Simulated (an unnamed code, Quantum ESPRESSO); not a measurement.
# TbAl: mode 5 against V/V0, fitted and tested on a withheld row

System: TbAl, 1 Tb and 1 Al in the cell, space group Pm-3m. Cell as run: a = 3.559, b = 3.559, c = 3.559 Å, angles 90.0, 90.0, 90.0°, 2 atoms.

Method: DFT PBEsol, scalar-relativistic, plane waves, PseudoDojo norm-conserving, 4f in core pseudopotentials (Quantum ESPRESSO 7.5). Settings shared by all rows: cutoff 42 Ry. QE PseudoDojo and the unnamed code, PseudoDojo agree to 0.02 cm⁻¹ (0.009 % of the highest mode compared) on all solved modes but the acoustic ones at Γ, without the LO-TO term. These are harmonic frequencies at zero temperature: anharmonic shifts and linewidths and thermal expansion are left out. Spin-orbit coupling is left out, which can matter for the heavy elements here. The 4f electrons are frozen in the core as for a trivalent ion, in files made for PBE, so their moments and any magnetic order are left out. The relaxation ran at 42 Ry, under the 50 Ry recommended for these files; the stress of so short a basis can leave the cell about one per cent too small. The cutoff lies under the value recommended for these files.

No sum rule.

The table, with one value held back:

```tsv
V/V0 (atoms not relaxed)	mode 5 (cm⁻¹)
0.94	251.01
0.97	?
1	227.16
1.03	215.79
1.06	204.90
```

What mode 5 should the row at V/V0 = 0.97 atoms not relaxed hold? Fit a suitable law to the other rows.

**Law.** A mode with a constant Grüneisen parameter γ obeys ln ω = const − γ ln V, a straight line in u = ln(V/1). In symbols, ln ω = c0 + c1 u, with mode 5 in cm⁻¹.

**Fit.** Least squares on 4 rows: the means are 0.00648825 for u and 5.412 for ln ω; the sums about the means are Sxx = 0.00792914 and Sxy = -0.0133523. So c1 = Sxy/Sxx = -1.6839 and c0 = 5.412 − c1 × 0.00648825 = 5.4229.

```tsv
V/V0 (atoms not relaxed)	u	ln ω	computed	fit	computed − fit
0.94	-0.061875	5.5255	251.01	251.412	-0.402
1	0	5.4257	227.16	226.535	0.625
1.03	0.029559	5.3743	215.79	215.535	0.255
1.06	0.058269	5.3225	204.90	205.363	-0.463
```

The slope gives γ = −c1 = 1.68: the frequency falls as the cell expands.

**Prediction.** At V/V0 = 0.97 atoms not relaxed, u = -0.030459, the fit gives ln ω = 5.4742, so the law predicts 238.457 cm⁻¹. The computed value is 238.92 cm⁻¹, 0.463 above the prediction (0.2 % of it). The row lies between fitted rows, so this is an interpolation.

Measured cost of this study's runs, whether or not they are used above (PBEsol, TbAl, 2 atoms, cutoff 42 Ry), on shared hosts:

| program | run | k-mesh | hardware | runs | wall time |
| --- | --- | --- | --- | --- | --- |
| Quantum ESPRESSO's pw.x | SCF | 6×6×6 | 4 MPI ranks of Arm Neoverse V2 | 1 | 1.7 s |
| Quantum ESPRESSO's pw.x | cell relaxation | 8×8×8 | 4 MPI ranks of Arm Neoverse V2 | 1 | 10 s |
| Quantum ESPRESSO's pw.x | SCF | 8×8×8 | 4 MPI ranks of Arm Neoverse V2 | 11 | 2.7 to 3 s each |
| Quantum ESPRESSO's ph.x | phonons by linear response | 8×8×8 | 4 MPI ranks of Arm Neoverse V2 | 8 | 21 to 23 s each |
| Quantum ESPRESSO's dynmat.x | zone-centre modes, IR and Raman | 8×8×8 | 1 thread of Arm Neoverse V2 | 2 | 0.47 s each |

Each time is that of one step. Some steps read the files of earlier runs, which need not all be listed here.

[Host names and launcher messages were left out of these logs when they were recorded.]

[Logs are printed without paths, hosts, clocks, repeated set-up lines and the standing remarks that a program may print on its own settings, such as how far it seeks lower states.]

[Hosts, paths, dates, database ids (printed as entryN), source tags and the programs' standing remarks are cut or masked in the printed files.]
